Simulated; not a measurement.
**V_O in SnO2 (P4_2/mnm): charge-transition levels and formation energies**

Aim: at which Fermi levels does V_O in SnO2 (P4_2/mnm) change its charge? The model is a cell of 24 host atoms with 1 O taken out.

Method: place-levels on r2SCAN runs: charge-transition levels and formation energies with image-charge correction and potential alignment at the atomic sites; PAW set soft_1.

The experiments to compare with:

For SnO2, rutile (undoped SnO2, value from earlier experiment), “Tunable Transparent Conductors Based on SnO2: Theoretical and Experimental Studies of Codoping” (2024, pmc:11656248) quotes earlier work: band gap (band gap of undoped SnO2, quoted experimental value) about 3.6 eV [Literature value quoted in passing in the theory part as a benchmark; sample form …].

## (1) The starting structure

The cell holds 23 atoms: 8 Sn and 15 O. Its edges and angles: a = 6.728 Å, b = 6.728 Å, c = 6.401 Å, α = 90.0°, β = 90.0°, γ = 90.0°. It derives from SnO2 (space group P4_2/mnm). Nearest the centre at fractional (0.194, 0.500, 0.500): Sn16 at 2.06 Å, Sn1 at 2.07 Å, Sn13 at 2.07 Å, O22 at 2.61 Å, O7 at 2.92 Å, O19 at 2.92 Å, O17 at 2.92 Å, O5 at 2.92 Å.

As a file:

```xyz
23
Lattice="4.7578 4.7578 0.0000 -4.7578 4.7578 0.0000 0.0000 0.0000 6.4014" Properties=species:S:1:pos:R:3 pbc="T T T"
Sn   -2.3789    2.3789    1.6003
Sn    2.3789    2.3789    1.6003
Sn    0.0000    0.0000    0.0000
Sn    0.0000    4.7578    0.0000
O    -3.8345    3.8345    1.6003
O     0.9233    3.8345    1.6003
O    -0.9233    0.9233    1.6003
O    -0.9233    5.6810    1.6003
O     1.4556    1.4556    0.0000
O     1.4556    6.2134    0.0000
O    -1.4556    3.3022    0.0000
O     3.3022    3.3022    0.0000
Sn   -2.3789    2.3789    4.8010
Sn    2.3789    2.3789    4.8010
Sn    0.0000    0.0000    3.2007
Sn    0.0000    4.7578    3.2007
O    -3.8345    3.8345    4.8010
O     0.9233    3.8345    4.8010
O    -0.9233    0.9233    4.8010
O    -0.9233    5.6810    4.8010
O     1.4556    1.4556    3.2007
O     1.4556    6.2134    3.2007
O     3.3022    3.3022    3.2007
```

Screening for the image-charge correction: ε∞ = (4.60, 4.60, 4.91), ε0 = (13.48, 13.48, 10.42), from a response run on this crystal (DFPT, PBEsol) at that run's own cell.

The cell's shortest repeat is 6.4 Å.

## (2) The runs of each charge state

Levels follow from differences of total energies between charge states, each relaxed by itself.

Random displacements of about 0.05 Å break the site symmetry at the start, so that the relaxation can reach a distorted minimum if there is one. Forces are taken at one point at (¼, ¼, ¼). The cell holds 1 electron more than the neutral one, with a uniform background that keeps it neutral on the whole. The electron count is odd, so at least one spin is unpaired; this run locks the moment at 1 μB.

The sampling was tested on the host first: at the k-points planned (1x1x1 shifted 0.25 0.25 0.25) its energy lies -0.001 eV an atom from the dense-mesh value, under the bound of 0.02 eV set for this test; that bounds the host's error, not the defect's.

One state's input; the others differ in charge, spin, start and seed, and in occupations where the table says so.

File qm1_M1.relax/input.yaml:

```yaml
crystal:
  lattice:
    - [4.75775154, 4.75775154, 0.0]
    - [-4.75775154, 4.75775154, 0.0]
    - [0.0, 0.0, 3.20068146]
  atoms:
    - { symbol: Sn, position: [0.0, 0.5, 0.5] }
    - { symbol: Sn, position: [0.5, 0.0, 0.5] }
    - { symbol: Sn, position: [0.0, 0.0, 0.0] }
    - { symbol: Sn, position: [0.5, 0.5, 0.0] }
    - { symbol: O, position: [0.0, 0.80594277, 0.5] }
    - { symbol: O, position: [0.5, 0.30594277, 0.5] }
    - { symbol: O, position: [0.0, 0.19405723, 0.5] }
    - { symbol: O, position: [0.5, 0.69405723, 0.5] }
    - { symbol: O, position: [0.30594277, 0.0, 0.0] }
    - { symbol: O, position: [0.80594277, 0.5, 0.0] }
    - { symbol: O, position: [0.19405723, 0.5, 0.0] }
    - { symbol: O, position: [0.69405723, 0.0, 0.0] }
  supercell: [1, 1, 2]
  defects: [{ vacancy: 22 }]
total_charge: -1
basis:
  ecutwfc: 500
  xc_grid: 2
hamiltonian:
  xc: r2scan
  pseudopotentials: { kind: paw, paw: { folder: soft_1 } }
kpoints:
  mp_grid: { grid: [1, 1, 1], shift: [0.25, 0.25, 0.25] }
magnetization:
  spin_polarized: true
  initial_magnetization: 1
  spin_locking: { lock_magnetization: hard }
scf:
  occupations: { method: fixed }
  max_iter: 80
output:
  forces: true
  charged_corrections: { epsilon: [4.6, 4.6, 4.91], static_epsilon: [13.48, 13.48, 10.42] }
relax:
  f_tol: 0.02
  max_steps: 80
  random_displacement: { amplitude: 0.05, seed: 5366 }
checkpoint:
  write: "../qm1_M1.relax.run"
  compress: false
  write_wavefunctions: true
  write_every: 100000
```

Command:

```console
dft run input.yaml --threads 4 --pin off --max-ram 7536MiB --backend cpu --events-out ev --progress --plain --runs-dir out
```

The relaxed structure is kept and the sampling changed to a 2×2×2 shifted mesh.

The run of this state that the levels use, under r2SCAN:

File qm1_M1.point/input.yaml:

```yaml
crystal:
  checkpoint: "../qm1_M1.relax.run"
  host: checkpoint
total_charge: -1
basis:
  ecutwfc: 500
  xc_grid: 2
hamiltonian:
  xc: r2scan
  pseudopotentials: { kind: paw, paw: { folder: soft_1 } }
kpoints:
  mp_grid: { grid: [2, 2, 2], shift: [0.5, 0.5, 0.5] }
magnetization:
  spin_polarized: true
  initial_magnetization: 1
  spin_locking: { lock_magnetization: hard }
scf:
  occupations: { method: fermi_dirac, width: 0.01 }
  max_iter: 80
output:
  forces: true
  eigenvalues: true
  charged_corrections:
    epsilon: [4.6, 4.6, 4.91]
    static_epsilon: [13.48, 13.48, 10.42]
    defect_position: [0.194057, 0.5, 0.5]
  eigenstates: { localisation: true }
  populations: true
  efg: {}
  band_densities: [{ bands: [v1, v1] }, { bands: [c1, c1] }]
  write_density: true
  write_potential: true
  volumetric_format: npy
checkpoint:
  read: "../qm1_M1.relax.run"
  write: "../qm1_M1.point.run"
  compress: false
  write_wavefunctions: false
  write_every: 100000
```

Command:

```console
dft run input.yaml --threads 4 --pin off --max-ram 7536MiB --backend cpu --events-out ev --progress --plain --runs-dir out
```

Relaxations under r2SCAN at one point at (¼, ¼, ¼); times on 4 threads of Arm Neoverse V1, shared host:

| charge | moment (μB) | occupations | outcome | steps | largest displacement against the far atoms (Å) | time |
| --- | --- | --- | --- | --- | --- | --- |
| −1 | 1 | fixed | converged | 9 | 0.21 | 72 s |
| 0 | 0 | fixed | converged | 5 | 0.07 | 19 s |
| +1 | 1 | fixed | converged | 5 | 0.10 | 39 s |
| +2 | 0 | fixed | converged | 9 | 0.23 | 30 s |

Single points under r2SCAN at a 2×2×2 shifted mesh; times on 4 threads of Arm Neoverse V1, shared host:

| charge | moment (μB) | occupations | outcome | time |
| --- | --- | --- | --- | --- |
| −1 | 1 | fermi-dirac | converged | 42 s |
| 0 | 0 | fermi-dirac | converged | 13 s |
| +1 | 1 | fermi-dirac | converged | 33 s |
| +2 | 0 | fermi-dirac | converged | 13 s |

Distances (Å) from the ideal centre to the nearest atoms after relaxation with r2SCAN:

| charge | moment (μB) | 1. | 2. | 3. | 4. | 5. | 6. |
| --- | --- | --- | --- | --- | --- | --- | --- |
| −1 | 1 | Sn 1.88 | Sn 1.95 | Sn 2.10 | O 2.74 | O 2.88 | O 2.89 |
| 0 | 0 | Sn 1.99 | Sn 2.02 | Sn 2.02 | O 2.66 | O 2.89 | O 2.89 |
| +1 | 1 | Sn 2.11 | Sn 2.13 | Sn 2.16 | O 2.54 | O 2.85 | O 2.86 |
| +2 | 0 | Sn 2.23 | Sn 2.23 | Sn 2.28 | O 2.42 | O 2.81 | O 2.82 |

## (3) place-levels, r2SCAN

A charged cell interacts with its images and the background, and its potential has another zero than the host's. place-levels removes the first by a point-charge model, screened by the static dielectric constant since the ions have relaxed around the charge, and the second by comparing potentials at atoms far from the defect.

The host is a run of the defect-free crystal in the same cutoffs, grids and k-points, so that basis and sampling errors cancel in part in the differences. Its band edges come from a run of the primitive cell that searches the zone for them. The host is run in a cell of 12 atoms on a matching mesh. Chemical potentials are energies per atom of O (O2 molecule), run with the same functional and cutoff.

File levels.point.yaml:

```yaml
host:
  run: host.point.run
  levels_from: { run: edges.point.run }
states: [qm1_M1.point.run, q0.point.run, qp1_M1.point.run, qp2.point.run]
geometry_from:
  qm1_M1.point.run: qm1_M1.relax.run
  q0.point.run: q0.relax.run
  qp1_M1.point.run: qp1_M1.relax.run
  qp2.point.run: qp2.relax.run
  host.point.run: host.relax.run
chemical_potentials:
  O:
    energy: -565.989614
    dataset: <sha256 of the dataset>
epsilon: [4.6, 4.6, 4.91]
static_epsilon: [13.48, 13.48, 10.42]
vertical:
  - { from: qm1_M1.point.run, to: qm1_M1.point_neutral.run }
  - { from: qp1_M1.point.run, to: qp1_M1.point_neutral.run }
  - { from: qp2.point.run, to: qp2.point_neutral.run }
```

Command:

```console
dft place-levels levels.point.yaml -- --threads 4 --pin off --max-ram 7536MiB
```

Run time: 0.35 s. Hardware: 4 threads of Arm Neoverse V1, shared host.

Then come: effect of the sampling.

What does the calculation give for the gap of the host and level (plus 2/plus 1)?

Of the charges placed (−1, 0, +1 and +2), the lowest changes at 1.22 eV (+2/+1) and 1.47 eV (+1/0) above the valence top, in a gap of 1.80 eV. Charges above +2 were not placed, so these runs say nothing of levels that involve them. States placed: +2 at 0 μB; +1 at 1 μB; 0 at 0 μB; −1 at 1 μB. Other spin states or structures, where not listed, weren't placed.

```
gap of the host                                                             : 1.80 eV (r2SCAN)
level (plus 2/plus 1)                                                       : 1.22 eV above the valence top
level (plus 1/0)                                                            : 1.47 eV above the valence top
level (0/minus 1)                                                           : 2.05 eV above the valence top, past the conduction bottom (3.49 eV above the valence top without the band-filling term)
lowest of the charges placed, just above the valence top (0.02 eV)          : +2
lowest of the charges placed, just below the conduction bottom (0.02 eV)    : 0
lowest formation energy at mid-gap of the charges run, elemental references : 3.73 eV
```

The program finds carriers beyond a band edge of the host and adds a band-filling term at charge −1 (-1.44 eV); steps to such a charge show no bound level, and a defect level inside a band would be read the same way. Going from one point at (¼, ¼, ¼) to a 2×2×2 shifted mesh moves the levels that carry no band-filling term by up to 0.00 eV and formation energies against the elements by up to 0.01 eV; band-filling terms, which differ between samplings, are in these energies. The program doubts the alignment of potentials for at least one state, a sign that the cell is small. What this leaves open: the images are only 6.4 Å apart; r2SCAN makes the gap too small and tends to spread out bound carriers; where a gas molecule sets a chemical potential or the host's formation energy, its binding is uncorrected; spin–orbit coupling, which can matter with heavy atoms, is left out; force components of up to 0.28 eV/Å remain in a run at the final settings.

Calculation against experiment:

| quantity | measured | r2SCAN |
| --- | --- | --- |
| band gap (least gap of the host) (eV) | 3.6 | 1.80 (-1.80 eV) |

Measured values from pmc:11656248 (2024).

Verdict: The band gap is off by -1.80 eV. Local and semilocal functionals usually give gaps below the measured ones. Spin-orbit coupling, left out here, can change the gap with such heavy elements. Zero-point and thermal motion shift the measured gap.

[Logs are printed without paths, hosts, clocks, repeated set-up lines and the standing remarks that a program may print on its own settings, such as how far it seeks lower states.]

[Hosts, paths, dates, database ids (printed as entryN), source tags and the programs' standing remarks are cut or masked in the printed files.]

[Where a table of states has a column of steps, it counts the stored structures, which are thinned; the runs took as many ionic steps or more.]

[A defect's name tells the site on which it was built; relaxed atoms can leave that site.]

[For some hosts the program warned that the k-mesh of the response run may be too coarse for force constants and the static dielectric constant; such warnings are not shown here.]
